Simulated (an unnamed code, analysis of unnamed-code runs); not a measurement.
# monolayer As2S3 with a H adatom (on top): binding, spin and levels, part 3 of 3

What does the H adatom (on top) do on monolayer As2S3: height, moment, energy and levels? Model: a cell of 30 host atoms with 1 H put in.

unnamed code; plane-wave PAW DFT, PBEsol; supercells relaxed in a periodic cell with vacuum, the primitive cell and the final single points with the Coulomb interaction cut along the normal.

So far. Step 4 (Band edges against the vacuum level): The band edges were searched for over the zone, on the density of this mesh. The valence top lies 5.78 eV and the conduction bottom 3.82 eV below the vacuum level: a gap of 1.96 eV. Step 5 (Relaxing the neutral defect): With the common shift of the atoms taken out, the largest displacement is 0.70 Å, and the sheet with its defect is 1.57 Å thicker than the perfect one.

### 6. Energies and states on the vacuum scale

Level of this step: plane-wave PAW DFT, PBEsol, Coulomb cut-off along the normal; single point of a defect in a monolayer on the structure relaxed with PBEsol (unnamed code).

Single points with the cut-off give energies without the images along the normal, and levels against the vacuum; the images in the plane remain.

The cell differs from the one that the last finished run ended in (c 22.000 → 37.000 Å).

q0_M1.point.pbesol/input.yaml

```yaml
crystal:
  lattice:
    - [12.47271434, 0.07548953, 0.0]
    - [-0.06519543, 11.36740051, 0.0]
    - [0.0, 0.0, 37.0]
  atoms:
    - { symbol: As, position: [-0.00279023, -0.00346993, 0.48129024] }
    - { symbol: As, position: [0.16564908, 0.49698183, 0.51856062] }
[... 9 atom lines left out ...]
    - { symbol: As, position: [0.49340337, 0.50587375, 0.52178228] }
[... 3 atom lines left out ...]
    - { symbol: S, position: [0.60854017, 0.36707399, 0.544001] }
[... 5 atom lines left out ...]
    - { symbol: As, position: [0.82887766, 0.49430812, 0.51851352] }
[... 1 atom line left out ...]
    - { symbol: As, position: [0.68120226, 0.26576125, 0.46737188] }
[... 4 atom lines left out ...]
    - { symbol: S, position: [0.77393484, 0.14013841, 0.50328659] }
[... 1 atom line left out ...]
    - { symbol: H, position: [0.60746256, 0.42056672, 0.57705299] }
  periodic: [true, true, false]
basis:
  ecutwfc: 420
  xc_grid: 2
hamiltonian:
  xc: pbesol
kpoints:
  mp_grid: { grid: [1, 1, 1] }
magnetization:
  spin_polarized: true
  initial_magnetization: 1
  spin_locking: { lock_magnetization: hard }
scf:
  occupations: { method: fermi_dirac, width: 0.01 }
  max_iter: 60
output:
  forces: true
  eigenvalues: true
  eigenstates: { localisation: true }
  populations: true
  band_densities: [{ bands: [v1, v1] }, { bands: [c1, c1] }]
  dos: { e_range: [-4, 4], de: 0.05, method: smearing }
  write_density: true
  write_potential: true
  volumetric_format: npy
checkpoint:
  write: "../q0_M1.point.pbesol.run"
  compress: false
  write_wavefunctions: false
  write_every: 100000
```

Started as:

```
dft run input.yaml --threads 4 --pin off --max-ram 10362MiB --backend cpu --events-out ev --progress --plain --runs-dir out
```

Numbers of over 12 decimals in the logs are rounded to 6 here.

The program printed:

```text
[...]
Crystal: 31 atoms, lattice volume = 5246.129 Å³
Basis set: ecut = 420 eV, 102451 PW (Γ), exchange–correlation on 180×160×500 points (8 copies of the dense FFT grid, shifted against one another)
Bands: 176, of which v1, the nominal top of the filled ones, is band 145 counted from 1 (144 counted from 0)
Symmetry: 1 space group operations
[...]
k-points: 1
[...]
Starting moments: Σ|m| = 1 μB on 31 of 31 sites
[...]
SCF iter   1: F=—  HF=-73705.676436 eV  |F-HF|=—  |Δ(HF+E_count)|=         —  Δρ=7.18e-3 (↑7.03e-3 ↓7.18e-3)  dr2=1.32e1  dr2_m=8.21e-2  M=1.000 μB ∫|m|=1.027 μB  β_m=0.30  ethr=3.10e-3  ⟨swp⟩=8.5  Hψ=1475  notcnv=0  defer=15
[...]
SCF iter  16: F=-73702.234210 eV  HF=-73702.234210 eV  |F-HF|=2.07e-9  |Δ(HF+E_count)|=  6.26e-10  Δρ=6.14e-8 (↑5.70e-8 ↓6.14e-8)  dr2=1.79e-9  dr2_m=9.31e-11  M=1.000 μB ∫|m|=1.112 μB  ethr=1.21e-12  ⟨swp⟩=8.0  Hψ=1719  notcnv=0
SCF 1 converged in 16 iterations: F = -73702.234210 eV  dr2 = 1.79e-9
[...]
SCF converged after 16 iterations
[...]
Magnetization: 1.0000 μB (145.0000 up, 144.0000 down)
Absolute magnetization: 1.1102 μB (∫|ρ↑−ρ↓|, with the PAW one-centre terms)
[...]
Per-site moments (μB) at R_I (Å): [(0.00126967, 0.929934), (0.000497627, 0.929037), (0.000561424, 0.928154), [... 28 left out ...]
Free energy (F): -73702.234210 eV
[...]
Internal energy: -73702.234210 eV  (E = F + TS)
E sigma→0 (E₀):  -73702.234210 eV
Fermi energy:    -4.587403 (↑ -4.210154, ↓ -5.046525) eV
[...]
--- Forces (eV/Å), atoms counted from 1 ---
  atom   1  As     0.00146045    -0.00388624    -0.00162267
  atom   2  As    -0.01014514    -0.00027639     0.00212326
  [... 9 atoms left out ...]
  atom  12  As    -0.01626859     0.00927875    -0.01181236
  [... 3 atoms left out ...]
  atom  16  S      0.01311482    -0.01788599    -0.00658314
  [... 1 atom left out ...]
  atom  18  S      0.00619791     0.00371197     0.00920113
  atom  19  S     -0.00252980    -0.00078409    -0.00717844
  atom  20  S     -0.00423645    -0.00228761    -0.00039918
  [... 1 atom left out ...]
  atom  22  As     0.00039051    -0.00298125    -0.00698069
  [... 1 atom left out ...]
  atom  24  As    -0.01806586     0.00131842     0.00060352
  [... 1 atom left out ...]
  atom  26  S      0.00060060    -0.00610854     0.00508509
  [... 2 atoms left out ...]
  atom  29  S      0.01055526    -0.00305561     0.00460025
  [... 1 atom left out ...]
  atom  31  H      0.00638683     0.00543322     0.00054944
  max |Σ_I F_I| component: 2.70e-5 eV/Å
--- Band table (eV) ---
[...]
° read free of the cell's end (the report's vacuum.weakly_bound_levels)
--- Löwdin populations: 31 sites ---
  site symbol       q [e]    m [muB]
     0     As     14.5640     0.0044
     1     As     14.5680     0.0009
  [... 9 atoms left out ...]
    11     As     14.5636     0.0034
  [... 3 atoms left out ...]
    15      S      6.1557     0.0243
  [... 1 atom left out ...]
    17      S      6.1563     0.0295
    18      S      6.1870     0.0038
    19      S      6.1937     0.0006
  [... 1 atom left out ...]
    21     As     14.5858     0.0716
  [... 1 atom left out ...]
    23     As     14.7802     0.5973
  [... 1 atom left out ...]
    25      S      6.1755     0.0005
  [... 2 atoms left out ...]
    28      S      6.1472     0.1043
  [... 1 atom left out ...]
    30      H      0.8510     0.0159
  spilling = 0.006888 (of n_electrons = 289.000000)
--- Band densities, each state counted as filled ---
  window                                       electrons  max residual (eV)  cut levels
  bands: [v1, v1]                    1.000000 + 1.000000             2.3e-4           0
  bands: [c1, c1]                    1.000000 + 1.000000             2.5e-4           0
```

Wall time 1.9 min (4 threads of Arm Neoverse V1, shared host); peak memory 5.8 GiB; 7.3 min of CPU time.

With the cut-off the largest force on the relaxed structure is 0.023 eV/Å, so the structure stays at rest.

States next to the filling edge at the first k-point, on the run's own zero (eigenstates.tsv). The participation number counts the atoms that a state is spread over, of 31; bands count from 0.

```csv
spin,band,energy (eV),occupation,participation,largest share on,share
down,138,-6.161,1.00,12.3,S15,0.20
down,139,-6.142,1.00,13.9,S7,0.15
down,140,-6.125,1.00,14.8,S17,0.13
down,141,-5.994,1.00,22.2,S10,0.08
down,142,-5.848,1.00,20.6,S20,0.07
down,143,-5.767,1.00,20.7,S16,0.08
down,144,-4.326,0.00,5.0,As24,0.42
down,145,-3.531,0.00,21.9,As3,0.08
down,146,-3.244,0.00,23.8,As13,0.07
down,147,-3.188,0.00,23.8,As23,0.07
down,148,-3.092,0.00,25.5,As2,0.06
up,139,-6.156,1.00,15.6,S27,0.13
up,140,-6.144,1.00,16.8,S5,0.12
up,141,-6.005,1.00,21.9,S10,0.09
up,142,-5.869,1.00,20.2,S20,0.08
up,143,-5.786,1.00,20.6,S20,0.08
up,144,-4.849,1.00,4.8,As24,0.42
up,145,-3.571,0.00,22.6,As3,0.07
up,146,-3.276,0.00,22.9,As22,0.08
up,147,-3.202,0.00,24.0,As23,0.07
up,148,-3.105,0.00,25.0,As14,0.07
up,149,-3.084,0.00,15.1,As21,0.13
```

Under PBEsol at the zone centre alone, the highest filled state is spin up, spread over 5 of 31 atoms, and the lowest empty one, 0.52 eV above it, is spin down, spread over 5 of 31 atoms.

Löwdin populations of the atoms near the centre, and their excess over far atoms of the same element, which can also hold differences between inequivalent host sites (the log counts sites from 0):

```csv
atom,distance from the centre (Å),electrons,excess
H31,0.70,0.851,-
S16,1.01,6.156,-0.026
As12,2.90,14.564,-0.003
As22,3.59,14.586,0.019
S29,4.06,6.147,-0.034
As24,4.07,14.780,0.213
S19,4.12,6.187,0.005
S20,4.28,6.194,0.012
```

The largest moments in the atoms' spheres: As24 0.20, S29 0.06, As22 0.03, S28 0.02, S18 0.02, S25 0.01 μB.

Spin density in the cb plane at fractional x = 0.618, through the centre, with atoms of S and H within 0.45 Å of it.

Values in units of 1e-2 e/Å³, 13 rows by 16 columns, each cell a mean:
```
 0.0  0.0  0.0  0.0 -0.1  0.0  0.0  0.1  0.0  0.0  0.0  0.0  0.0  0.0  0.0  0.0
 0.0  0.0  0.0  0.0  0.0  0.0  0.0  0.1  0.0  0.0  0.0  0.0  0.0  0.0  0.0  0.0
 0.0  0.0  0.0  0.0  0.0  0.1  0.0  0.0  0.0  0.0  0.0  0.0  0.0  0.0  0.0  0.0
 0.0  0.0  0.0  0.0  0.0  0.0  0.0  0.0  0.0  0.0  0.0  0.0  0.0  0.0  0.0  0.0
 0.0  0.0  0.0  0.0  0.0  0.0  0.0  0.0  0.0  0.0  0.0  0.0  0.0  0.0  0.0  0.0
 0.0  0.0  0.0  0.0  0.0  0.0  0.0  0.0  0.0  0.0  0.0  0.0  0.0  0.0  0.0  0.0
 0.0  0.0  0.0  0.0  0.0  0.0  0.0  0.0  0.3  0.1  0.0  0.0  0.0  0.0  0.0  0.0
 0.0  0.0  0.0  0.0  0.2  0.3  0.0  0.0  0.8  0.1  0.0  0.0  0.0  0.0  0.0  0.0
 0.0  0.0  0.1  0.0  4.4  3.9  0.0  0.8  0.1  0.0  0.0  0.0  0.0  0.0  0.0  0.0
 0.0  0.0  0.3  0.1  6.3  5.8  0.3  0.3  0.1  0.0  0.0  0.0  0.0  0.0  0.0  0.0
 0.0  0.0  0.2  0.3  0.5  0.9  0.0  0.0  0.0  0.0  0.0  0.0  0.0  0.0  0.0  0.0
 0.0  0.0  0.1  0.1  0.0  0.0  0.0  0.0  0.0  0.0  0.0  0.0  0.0  0.0  0.0  0.0
 0.0  0.0  0.0  0.0 -0.1  0.0  0.0  0.0  0.0  0.0  0.0  0.0  0.0  0.0  0.0  0.0
```
Columns run along c (16.0 Å, from fractional 0.35 to 0.79 of the cell), rows up along b (11.4 Å). Atoms in or near the plane, at fractional coordinates: S at (0.54, 0.37), S at (0.53, 0.93), S at (0.49, 0.64), H at (0.58, 0.42).

Valence density in the cb plane at fractional x = 0.618, through the centre, with atoms of S and H within 0.45 Å of it. It is the smooth field of the valence electrons, not physical close to the nuclei.

Values in e/Å³, 13 rows by 16 columns, each cell a mean:
```
0.0 0.0 0.0 0.1 0.9 0.7 0.8 0.8 0.1 0.0 0.0 0.0 0.0 0.0 0.0 0.0
0.0 0.0 0.0 0.0 0.1 0.2 0.8 0.6 0.0 0.0 0.0 0.0 0.0 0.0 0.0 0.0
0.0 0.0 0.0 0.0 0.0 0.1 0.2 0.1 0.0 0.0 0.0 0.0 0.0 0.0 0.0 0.0
0.0 0.0 0.0 0.0 0.2 0.5 0.2 0.0 0.0 0.0 0.0 0.0 0.0 0.0 0.0 0.0
0.0 0.0 0.0 0.0 0.7 0.9 0.4 0.0 0.0 0.0 0.0 0.0 0.0 0.0 0.0 0.0
0.0 0.0 0.0 0.0 0.3 0.6 0.2 0.0 0.0 0.0 0.0 0.0 0.0 0.0 0.0 0.0
0.0 0.0 0.0 0.0 0.0 0.1 0.2 0.2 0.1 0.0 0.0 0.0 0.0 0.0 0.0 0.0
0.0 0.0 0.0 0.0 0.1 0.1 0.6 0.9 0.8 0.0 0.0 0.0 0.0 0.0 0.0 0.0
0.0 0.0 0.0 0.1 0.3 0.1 0.6 0.8 0.3 0.0 0.0 0.0 0.0 0.0 0.0 0.0
0.0 0.0 0.0 0.3 0.7 0.2 0.2 0.3 0.0 0.0 0.0 0.0 0.0 0.0 0.0 0.0
0.0 0.0 0.0 0.1 0.2 0.1 0.0 0.0 0.0 0.0 0.0 0.0 0.0 0.0 0.0 0.0
0.0 0.0 0.0 0.0 0.1 0.1 0.0 0.0 0.0 0.0 0.0 0.0 0.0 0.0 0.0 0.0
0.0 0.0 0.0 0.1 1.1 0.6 0.3 0.2 0.0 0.0 0.0 0.0 0.0 0.0 0.0 0.0
```
Columns run along c (16.0 Å, from fractional 0.35 to 0.79 of the cell), rows up along b (11.4 Å). Atoms in or near the plane, at fractional coordinates: S at (0.54, 0.37), S at (0.53, 0.93), S at (0.49, 0.64), H at (0.58, 0.42).

Electrostatic potential energy in the cb plane at fractional x = 0.618, through the centre, with atoms of S and H within 0.45 Å of it. With pseudopotentials it is smooth inside the atoms' cores, unlike the true potential.

Ten even steps from '0' (-28 eV) to '9' (0 eV), each cell a mean:
```
99999999997312145000169999999999999999999999
99999999998643563000048999999999999999999999
99999999999888885100169999999999999999999999
99999999999999988655789999999999999999999999
99999999999999988888999999999999999999999999
99999999999999888889999999999999999999999999
99999999999986457899999999999999999999999999
99999999999850002799999999999999999999999999
99999999999830000699999999999999999999999999
99999999999951003799999999999999999999999999
99999999999987567899999999999999999999999999
99999999999999988899999999999999999999999999
99999999999999999887787789999999999999999999
99999999999999998731131058999999999999999999
99999999999999998400003478999999999999999999
99999999988778898400005899999999999999999999
99999999986335788742248999999999999999999999
99999999974114789988899999999999999999999999
99999999986446899999999999999999999999999999
99999999998778899999999999999999999999999999
99999999999988999999999999999999999999999999
99999999999887889999999999999999999999999999
99999999998643478999999999999999999999999999
99999999997322147655799999999999999999999999
```
Columns run along c (16.0 Å, from fractional 0.35 to 0.79 of the cell; values clipped at the 3rd and 97th percentile), rows up along b (11.4 Å). Atoms in or near the plane, at fractional coordinates: S at (0.54, 0.37), S at (0.53, 0.93), S at (0.49, 0.64), H at (0.58, 0.42).

Formation energy from total energies, with H (H2 molecule) as references:

```csv
total moment (μB),formation energy (eV)
1,0.79
```

Levels in the gap that spread over about a quarter of the atoms at most (wider ones, and those within about 0.1 eV of an edge, are left out):

```csv
spin,occupation,above the perfect sheet's valence top (eV),atoms it spreads over
down,0.00,1.46,5.0
up,1.00,0.93,4.8
```

### 7. Outcome

```yaml
valence_top_of_the_perfect_sheet_below_vacuum: 5.78 eV
gap_of_the_perfect_sheet_pbesol: 1.96 eV
largest_displacement_common_shift_taken_out: 0.70 Å
height_of_the_adatom_over_the_sheet_s_highest_atom: 1.22 Å
shortest_bond_of_the_adatom: S 1.37 Å
formation_energy_elements_as_references_pbesol: 0.79 eV
moment_of_the_lowest_state_among_those_obtained: 1 μB
levels_over_0p1_ev_inside_the_gap_on_about_a_quarter_of_the_atoms_or_fewer: 2
```

In words: Under PBEsol the neutral adatom costs 0.79 eV against the perfect sheet and the elements' reference phases, with the moment held at 1 μB, the only one obtained. A positive value against the bulk element means that adatoms would rather gather into the element's own phase than spread over the sheet. 2 localised Kohn–Sham levels lie inside the gap, counting those on about a quarter of the atoms or fewer and clear of the band edges; the highest filled one is 0.93 eV above the valence top; the lowest empty one is 0.51 eV below the conduction bottom. Keep in mind: the images lie 11.4 Å apart in the plane; semilocal functionals make the gap too small and spread bound carriers; Kohn–Sham levels are not transition levels, and excitons, strong in sheets, are left out; a free-standing sheet, no substrate.

[Logs are printed without paths, hosts, clocks, repeated set-up lines and the standing remarks that a program may print on its own settings, such as how far it seeks lower states.]

[Hosts, paths, dates, database ids (printed as entryN), source tags and the programs' standing remarks are cut or masked in the printed files.]

[Maps of the electrostatic potential energy from the unnamed code leave out the sawtooth potential of an applied field or a dipole correction, so their vacuum need not be flat.]
